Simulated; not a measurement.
**N_O (−1) in a 40-atom cell of YScO3 (Pnma)**

How does the lattice of YScO3 (Pnma) respond to N_O at charge −1, and which states lie at the filling edge? The model is a cell of 40 host atoms with 1 O taken out and 1 N put in.

Method: plane-wave PAW DFT, PBEsol; relaxation and single points of a defect supercell at fixed charge in a uniform background.

Report form: the programs' logs are mostly left out.

## 1. The structure

The cell holds 40 atoms: 8 Y, 8 Sc, 1 N and 23 O. Its edges and angles: a = 9.539 Å, b = 7.833 Å, c = 9.708 Å, α = 64.9°, β = 48.0°, γ = 67.1°. It derives from YScO3 (space group Pnma). Nearest the centre at fractional (0.469, 0.162, 0.781): N17 at 0.00 Å, Sc16 at 2.11 Å, Sc9 at 2.11 Å, Y8 at 2.21 Å, Y4 at 2.30 Å, O21 at 2.87 Å, O19 at 2.87 Å, O25 at 2.90 Å. The cell carries charge −1.

The host's dielectric constants go in as inputs: (4.84, 4.59, 4.85) for the electrons alone, (22.17, 34.23, 25.60) with the ions, computed on the host (DFPT, PBEsol).

The cell's shortest repeat is 7.8 Å.

## 2. Relaxation, PBEsol

Each atom starts 0.03 Å or so off its site in a random direction: a symmetric start keeps its symmetry, and would miss off-centre moves and Jahn–Teller distortions. Forces are taken at one point at (¼, ¼, ¼). The cell holds 1 electron more than the neutral one, with a uniform background that keeps it neutral on the whole.

The input, qm1.relax/input.yaml:

```yaml
crystal:
  lattice:
    - [0.0, 7.86995406, 5.3903952]
    - [5.68347066, 0.0, 5.3903952]
    - [5.68347066, 7.86995406, 0.0]
  atoms:
    - { symbol: "Y", position: [0.39653497, 0.58299576, 0.35346503] }
    - { symbol: "Y", position: [0.89653497, 0.08299576, 0.85346503] }
    - { symbol: "Y", position: [0.08299576, 0.39653497, 0.16700424] }
    - { symbol: "Y", position: [0.58299576, 0.89653497, 0.66700424] }
    - { symbol: "Y", position: [0.41700424, 0.10346503, 0.33299576] }
    - { symbol: "Y", position: [0.91700424, 0.60346503, 0.83299576] }
    - { symbol: "Y", position: [0.10346503, 0.91700424, 0.14653497] }
    - { symbol: "Y", position: [0.60346503, 0.41700424, 0.64653497] }
    - { symbol: Sc, position: [0.25, 0.25, 0.75] }
    - { symbol: Sc, position: [0.75, 0.75, 0.25] }
    - { symbol: Sc, position: [0.0, 0.0, 0.5] }
    - { symbol: Sc, position: [0.5, 0.5, 0.0] }
    - { symbol: Sc, position: [0.25, 0.75, 0.75] }
    - { symbol: Sc, position: [0.75, 0.25, 0.25] }
    - { symbol: Sc, position: [0.0, 0.5, 0.5] }
    - { symbol: Sc, position: [0.5, 0.0, 0.0] }
    - { symbol: "N", position: [0.46864062, 0.16161532, 0.78135938] }
    - { symbol: O, position: [0.96864062, 0.66161532, 0.28135938] }
    - { symbol: O, position: [0.40867012, 0.78277039, 0.02294842] }
    - { symbol: O, position: [0.90867012, 0.28277039, 0.52294842] }
    - { symbol: O, position: [0.22705158, 0.96438892, 0.84132988] }
    - { symbol: O, position: [0.72705158, 0.46438892, 0.34132988] }
    - { symbol: O, position: [0.28277039, 0.40867012, 0.28561108] }
    - { symbol: O, position: [0.78277039, 0.90867012, 0.78561108] }
    - { symbol: O, position: [0.46438892, 0.22705158, 0.46722961] }
    - { symbol: O, position: [0.96438892, 0.72705158, 0.96722961] }
    - { symbol: O, position: [0.16161532, 0.96864062, 0.58838468] }
    - { symbol: O, position: [0.66161532, 0.46864062, 0.08838468] }
    - { symbol: O, position: [0.33838468, 0.53135938, 0.91161532] }
    - { symbol: O, position: [0.83838468, 0.03135938, 0.41161532] }
    - { symbol: O, position: [0.21722961, 0.09132988, 0.21438892] }
    - { symbol: O, position: [0.71722961, 0.59132988, 0.71438892] }
    - { symbol: O, position: [0.03561108, 0.27294842, 0.03277039] }
    - { symbol: O, position: [0.53561108, 0.77294842, 0.53277039] }
    - { symbol: O, position: [0.09132988, 0.71722961, 0.47705158] }
    - { symbol: O, position: [0.59132988, 0.21722961, 0.97705158] }
    - { symbol: O, position: [0.27294842, 0.53561108, 0.65867012] }
    - { symbol: O, position: [0.77294842, 0.03561108, 0.15867012] }
    - { symbol: O, position: [0.03135938, 0.33838468, 0.71864062] }
    - { symbol: O, position: [0.53135938, 0.83838468, 0.21864062] }
  host:
    repeats: [1, 1, 1]
    atoms:
      - { symbol: "Y", position: [0.39653497, 0.58299576, 0.35346503] }
      - { symbol: "Y", position: [0.89653497, 0.08299576, 0.85346503] }
      # ... 38 more atoms of the perfect host
total_charge: -1
basis:
  ecutwfc: 420
  xc_grid: 2
hamiltonian:
  xc: pbesol
  pseudopotentials: { kind: paw, paw: { folder: soft_1 }, xc_functional: pbe }
kpoints:
  mp_grid: { grid: [1, 1, 1], shift: [0.25, 0.25, 0.25] }
scf:
  occupations: { method: fixed }
  max_iter: 100
output:
  forces: true
  charged_corrections:
    epsilon: [4.84, 4.59, 4.85]
    static_epsilon: [22.17, 34.23, 25.6]
    defect_position: [0.468641, 0.161615, 0.781359]
relax:
  f_tol: 0.03
  max_steps: 80
  random_displacement: { amplitude: 0.03, seed: 1641 }
checkpoint:
  write: "../qm1.relax.run"
  compress: false
  write_wavefunctions: true
  write_every: 100000
```

On the command line:

```sh
$ dft run input.yaml --threads 4 --pin off --max-ram 15073MiB --backend cpu --events-out ev --progress --plain --runs-dir out
```

It took 22 s on 4 threads of Arm Neoverse V2, shared host; peak memory 0.95 GiB.

Relaxation path:

```
step  energy less that of the first step (eV)  largest force component (eV/Å)
   1                                   0.0000                          1.6891
   2                                  -0.3190                          1.1025
   3                                  -0.5393                          0.1117
   4                                  -0.5458                          0.0826
   5                                  -0.5494                          0.0280
```

The atoms that moved most (Å, from the sites as typed, ahead of the random displacement, the mean shift of all atoms taken out):

```
atom      dx      dy      dz  length
 O24  -0.007   0.096   0.005   0.096
 O25  -0.011  -0.090   0.001   0.090
Sc16  -0.012  -0.055   0.042   0.070
 O19   0.020   0.051  -0.041   0.068
 Sc9  -0.014   0.053   0.039   0.067
 O21   0.016  -0.046  -0.040   0.063
 O31   0.039   0.041   0.010   0.057
 O26  -0.027   0.041  -0.023   0.054
```

The relaxed structure:

```xyz
40
Lattice="0.0000 7.8700 5.3904 5.6835 0.0000 5.3904 5.6835 7.8700 0.0000" Properties=species:S:1:pos:R:3 pbc="T T T"
Y     5.3146    5.8575    5.2874
Y     5.3148   13.8075    5.2873
Y     3.1895    1.9617    2.6075
Y     8.8967    9.8312    7.9633
Y     2.4549    5.8623    2.7968
Y     8.1383   13.8038    8.1852
Y     6.0396    1.9664    5.5264
Y     6.0360    9.8378    5.4666
Sc    5.6699    7.9197    2.7337
Sc    5.6840    7.8686    8.0715
Sc    2.8626    3.9231   -0.0183
Sc    2.8321    3.9428    5.3995
Sc    8.5131    7.8543    5.3977
Sc    2.8620    7.8762    5.3710
Sc    5.6849    3.9280    2.6843
Sc   -0.0117    3.8767    2.7360
N     5.3633    9.8333    3.3763
O     5.3574    9.8335    8.7989
O     4.5998    3.4445    6.3806
O     4.5805   11.2592    6.4224
O    10.2785    8.3591    6.3813
O     4.5757    8.4175    6.4230
O     3.9237    4.4376    3.7073
O     9.6226   12.4362    9.1216
O     3.9353    7.2393    3.7272
O     9.6030   15.2401    9.0940
O     8.8546    5.8970    6.0919
O     3.1719    5.9032    6.0913
O     8.2183    9.8354    4.7215
O     2.4996    9.8347    4.6879
O     1.7765    3.4351    1.6726
O     7.4490   11.2783    7.0783
O     1.7709    0.4971    1.6652
O     7.4378    8.4008    7.0659
O     6.7823    4.4497    4.3601
O     6.7886   12.3678    4.3740
O     6.7916    7.2900    4.3659
O     1.1037    7.3375    4.3503
O     6.0076    5.8710    1.9810
O     6.0059    5.9286    7.3709
```

The largest force component ends at 0.0280 eV/Å, within the tolerance of 0.03 eV/Å. The energy fell by 0.55 eV, counted from the randomly displaced start.

Neighbours of N17 at the end:

```
atom  distance (Å)
Sc16         2.041
 Sc9         2.042
  Y8         2.196
  Y4         2.295
 O21         2.908
 O19         2.910
 O25         2.982
 O24         2.988
```

## 3. Single point

This run also reports how far each state near the gap is spread.

The input, qm1.point/input.yaml:

```yaml
crystal:
  checkpoint: "../qm1.relax.run"
  host: checkpoint
total_charge: -1
basis:
  ecutwfc: 420
  xc_grid: 2
hamiltonian:
  xc: pbesol
  pseudopotentials: { kind: paw, paw: { folder: soft_1 }, xc_functional: pbe }
kpoints:
  mp_grid: { grid: [1, 1, 1], shift: [0.25, 0.25, 0.25] }
scf:
  occupations: { method: fixed }
  max_iter: 100
output:
  forces: true
  eigenvalues: true
  charged_corrections:
    epsilon: [4.84, 4.59, 4.85]
    static_epsilon: [22.17, 34.23, 25.6]
    defect_position: [0.468641, 0.161615, 0.781359]
  eigenstates: { localisation: true }
  populations: true
  band_densities: [{ bands: [v1, v1] }, { bands: [c1, c1] }]
  write_density: true
  write_potential: true
  volumetric_format: npy
  elf: true
checkpoint:
  read: "../qm1.relax.run"
  write: "../qm1.point.run"
  compress: false
  write_wavefunctions: false
  write_every: 100000
```

It took 4.7 s on 4 threads; peak memory 0.85 GiB.

States next to the filling edge at the first k-point, on the run's own zero (eigenstates.tsv). The participation number counts the atoms that a state is spread over, of 40; bands count from 0.

```
spin  band  energy (eV)  occupation  participation  largest share on  share
both   154        9.110        2.00           20.4               O25   0.09
both   155        9.273        2.00           22.7               O18   0.08
both   156        9.302        2.00           20.7               O23   0.09
both   157        9.938        2.00            2.9               N17   0.57
both   158       10.030        2.00            3.6               N17   0.51
both   159       10.309        2.00            2.7               N17   0.60
both   160       14.053        0.00           16.6              Sc15   0.11
both   161       14.167        0.00           17.9              Sc10   0.11
both   162       14.186        0.00           21.7              Sc12   0.09
both   163       14.231        0.00           20.0              Sc13   0.12
both   164       14.270        0.00           19.4              Sc11   0.12
```

Under PBEsol at one point at (¼, ¼, ¼), the highest filled state is spread over 3 of 40 atoms, and the lowest empty one, 3.74 eV above it, is spread over 17 of 40 atoms.

Löwdin populations of the atoms near the centre, and their excess over far atoms of the same element, which can also hold differences between inequivalent host sites (the log counts sites from 0):

```
atom  distance from the centre (Å)  electrons  excess
 N17                          0.02      5.738       -
Sc16                          2.04     10.018   0.061
 Sc9                          2.05     10.022   0.066
  Y8                          2.18     10.038   0.081
  Y4                          2.30     10.000   0.043
 O19                          2.92      6.674  -0.008
 O21                          2.93      6.675  -0.007
 O24                          2.98      6.683   0.000
```

Smooth density of the highest filled band in the bc plane at fractional x = 0.469, through the centre, with atoms of Y and Sc and N and O within 0.45 Å of it.

Ten steps, logarithmic in the rise over the least value, from '0' (0.00 Å⁻³) to '9' (0.40 Å⁻³), each cell a mean:
```
2321000000000000012100
1343210000000000001000
1456431000000000000000
0378743100000000000000
1359853210000000000000
1479842221000000000010
0368862011000000000011
0145653100000000000001
0013333100000000110000
0000111100000000010000
0001210000000000111000
0002552000000000111000
0001463000000000000000
0001463000000000000000
0001343100000000000000
0000122100000000011000
0000000000000000012100
0000000000000000001100
0000000000000000000000
0000000000000000000000
0000000000000000000000
1000000000000000000000
3200000000000000000002
3200000000000000011002
```
Columns run along b (7.8 Å), rows up along c (9.7 Å). Atoms in or near the plane, at fractional coordinates: Y at (0.10, 0.33), Sc at (0.50, 0.00), Sc at (0.01, 0.99), N at (0.16, 0.78), O at (0.78, 0.03), O at (0.23, 0.46), O at (0.84, 0.22).

Smooth density of the lowest empty band in the bc plane at fractional x = 0.469, through the centre, with atoms of Y and Sc and N and O within 0.45 Å of it.

Values in units of 1e-2 Å⁻³, 13 rows by 16 columns, each cell a mean:
```
1.3 0.8 0.4 0.1 0.0 0.0 0.1 1.0 5.2 1.9 0.1 0.2 0.5 0.1 0.2 1.0
0.4 0.1 0.2 0.2 0.0 0.0 0.1 0.5 1.4 1.3 0.4 0.1 0.0 0.1 0.2 0.4
0.1 0.1 0.1 0.1 0.0 0.0 0.0 0.1 0.2 0.1 0.1 0.0 0.0 0.1 0.1 0.1
0.5 0.2 0.1 0.1 0.1 0.1 0.1 0.2 0.4 0.4 0.3 0.2 0.1 0.1 0.5 0.9
0.5 0.4 0.2 0.0 0.1 0.1 0.1 0.1 0.4 0.5 0.5 0.2 0.1 0.0 0.1 0.4
0.1 0.1 0.2 0.1 0.0 0.1 0.1 0.0 0.1 0.1 0.1 0.0 0.1 0.0 0.0 0.0
0.0 0.1 0.5 0.6 0.3 0.1 0.1 0.1 0.0 0.0 0.0 0.0 0.1 0.0 0.0 0.0
0.1 0.1 0.1 0.3 0.3 0.1 0.1 0.2 0.1 0.0 0.1 0.1 0.0 0.0 0.0 0.1
0.4 0.5 0.1 0.1 0.0 0.0 0.0 0.1 0.2 0.1 0.1 0.0 0.0 0.1 0.1 0.1
0.2 0.3 0.2 0.4 0.3 0.2 0.2 0.2 0.2 0.2 0.1 0.0 0.1 0.1 0.3 0.2
0.5 0.5 0.2 0.1 0.2 0.3 0.8 1.3 1.0 0.5 0.1 0.0 0.1 0.2 0.1 0.2
2.3 1.2 0.2 0.0 0.1 0.2 0.8 5.3 5.9 1.3 0.2 0.0 0.0 0.2 0.4 0.4
4.3 2.3 0.2 0.1 0.2 0.3 1.6 8.4 9.5 0.9 0.1 0.2 0.3 0.1 0.4 1.7
```
Columns run along b (7.8 Å), rows up along c (9.7 Å). Atoms in or near the plane, at fractional coordinates: Y at (0.10, 0.33), Sc at (0.50, 0.00), Sc at (0.01, 0.99), N at (0.16, 0.78), O at (0.78, 0.03), O at (0.23, 0.46), O at (0.84, 0.22).

ELF in the bc plane at fractional x = 0.469, through the centre, with atoms of Y and Sc and N and O within 0.45 Å of it. It is the smooth field of the valence electrons, not physical close to the nuclei.

Values, 13 rows by 16 columns, each cell a mean:
```
0.48 0.54 0.18 0.12 0.25 0.16 0.09 0.32 0.50 0.51 0.18 0.58 0.79 0.79 0.38 0.32
0.41 0.56 0.58 0.53 0.21 0.05 0.16 0.42 0.42 0.24 0.07 0.11 0.27 0.31 0.18 0.12
0.46 0.77 0.40 0.64 0.59 0.15 0.20 0.24 0.43 0.44 0.17 0.04 0.09 0.42 0.49 0.25
0.26 0.50 0.72 0.74 0.74 0.27 0.40 0.51 0.20 0.11 0.10 0.14 0.13 0.35 0.70 0.67
0.15 0.09 0.26 0.38 0.41 0.19 0.10 0.21 0.14 0.07 0.34 0.66 0.70 0.46 0.22 0.27
0.06 0.29 0.52 0.46 0.26 0.09 0.05 0.08 0.09 0.07 0.28 0.70 0.80 0.80 0.59 0.15
0.07 0.43 0.78 0.65 0.71 0.55 0.12 0.05 0.07 0.06 0.06 0.25 0.55 0.67 0.55 0.18
0.37 0.32 0.49 0.69 0.71 0.76 0.25 0.18 0.37 0.27 0.07 0.09 0.16 0.16 0.10 0.15
0.84 0.81 0.66 0.35 0.41 0.39 0.12 0.40 0.85 0.84 0.53 0.26 0.68 0.68 0.37 0.33
0.51 0.80 0.85 0.65 0.08 0.07 0.06 0.11 0.51 0.79 0.73 0.28 0.67 0.79 0.79 0.41
0.12 0.21 0.34 0.24 0.07 0.11 0.10 0.08 0.09 0.16 0.21 0.09 0.27 0.58 0.63 0.47
0.28 0.11 0.33 0.50 0.36 0.10 0.21 0.41 0.30 0.10 0.25 0.44 0.36 0.14 0.20 0.39
0.45 0.53 0.21 0.54 0.63 0.27 0.33 0.57 0.45 0.52 0.35 0.79 0.78 0.59 0.34 0.60
```
Columns run along b (7.8 Å), rows up along c (9.7 Å). Atoms in or near the plane, at fractional coordinates: Y at (0.10, 0.33), Sc at (0.50, 0.00), Sc at (0.01, 0.99), N at (0.16, 0.78), O at (0.78, 0.03), O at (0.23, 0.46), O at (0.84, 0.22).

## 4. Single point

The input, qm1.s4/input.yaml:

```yaml
crystal:
  checkpoint: "../qm1.relax.run"
  host: checkpoint
total_charge: -1
basis:
  ecutwfc: 420
  xc_grid: 2
hamiltonian:
  xc: pbesol
  pseudopotentials: { kind: paw, paw: { folder: soft_1 }, xc_functional: pbe }
kpoints:
  mp_grid: { grid: [1, 1, 1], shift: [0.25, 0.25, 0.25] }
scf:
  occupations: { method: fixed }
  max_iter: 100
  eigensolver: { kind: davidson }
output:
  forces: true
  eigenvalues: true
  charged_corrections:
    epsilon: [4.84, 4.59, 4.85]
    static_epsilon: [22.17, 34.23, 25.6]
    defect_position: [0.468641, 0.161615, 0.781359]
checkpoint:
  write: "../qm1.s4.run"
  compress: false
  write_wavefunctions: false
  write_every: 100000
```

It took 15 s on 4 threads; peak memory 0.96 GiB; 45 s of CPU time.

## 5. Single point

qm1.s5/input.yaml, as its differences from qm1.s4/input.yaml of step 4:

```diff
@@ -15,3 +15,3 @@
   max_iter: 100
-  eigensolver: { kind: davidson }
+  mixing: { algorithm: broyden }
 output:
@@ -24,3 +24,3 @@
 checkpoint:
-  write: "../qm1.s4.run"
+  write: "../qm1.s5.run"
   compress: false
```

It took 7 s on 4 threads; peak memory 0.9 GiB; 26 s of CPU time.

## 6. A series in threads

qm1.s0/input.yaml, as its differences from qm1.s5/input.yaml of step 5:

```diff
@@ -15,3 +15,2 @@
   max_iter: 100
-  mixing: { algorithm: broyden }
 output:
@@ -24,3 +23,3 @@
 checkpoint:
-  write: "../qm1.s5.run"
+  write: "../qm1.s0.run"
   compress: false
```

Single points on the same structure, on Arm Neoverse V2, shared host:

```
setting  threads  energy less the last (eV)  largest force (eV/Å)  SCF cycles   time  peak memory (GiB)
      1        1                     0.0000                 0.028          11   25 s               0.86
      2        2                     0.0000                 0.028          11   13 s               0.88
      4        4                     0.0000                 0.028          11  6.9 s               0.90
      8        4                     0.0000                 0.028          11    7 s               0.90
```

From the caveats of place-levels on the PBEsol run of this state at one point at (¼, ¼, ¼), each cut to its opening words:

- charge −1: it parts from the run at its places by a charge that spreads by about 1.3 Å along one vector (1.2 Å or more is wide), by its potential at epsilon [4.84, 4.59, [...]
- charge −1: its displacements don't fall off away from the defect: farther atoms stand 0.042 Å off the host's places

## 7. Outcome

- charge: −1
- total moment: none, the run has no spin polarisation
- energy gained in the first finished relaxation of this state as set up: 0.55 eV, from the randomly displaced start
- largest displacement from the ideal sites: 0.10 Å
- neighbours of N17: Sc 2.04, Sc 2.04, Y 2.20, Y 2.30, O 2.91, O 2.91 Å
- move of N17 off its site: 0.02 Å
- highest filled state at the first k-point: spread over 3 of 40 atoms
- lowest empty state at the first k-point: 3.74 eV above it, spread over 17 of 40 atoms

At charge −1 the cell relaxes by 0.55 eV from its start (a figure that depends in part on that start) in its first finished relaxation; after the last one (PBEsol) atoms stand up to 0.10 Å from the ideal sites; at the first k-point the highest filled state is spread over 3 of 40 atoms and the lowest empty one lies 3.74 eV above it. place-levels (PBEsol) holds charge −1 at 0 μB, and puts (0/−1) at 0.98 eV above the valence top, with a gap of 4.51 eV. The energy fell by 0.549 eV from the randomly displaced start; against the sites as typed, O24 ends farthest off, by 0.10 Å, once the mean shift is taken out. Against a neutral run at the same places, place-levels reads the difference in charge as wide (1.30 Å where it is widest against the cell, wide from 1.21 Å); the carrier so read can be that of either run. Limits: one k-point off the zone centre stands for the whole zone; the images are only 7.8 Å apart; PBEsol makes the gap too small and tends to spread out bound carriers.

[Logs are printed without paths, hosts, clocks, repeated set-up lines and the standing remarks that a program may print on its own settings, such as how far it seeks lower states.]

[Hosts, paths, dates, database ids (printed as entryN), source tags and the programs' standing remarks are cut or masked in the printed files.]

[A defect's name tells the site on which it was built; relaxed atoms can leave that site.]

[For some hosts the program warned that the k-mesh of the response run may be too coarse for force constants and the static dielectric constant; such warnings are not shown here.]
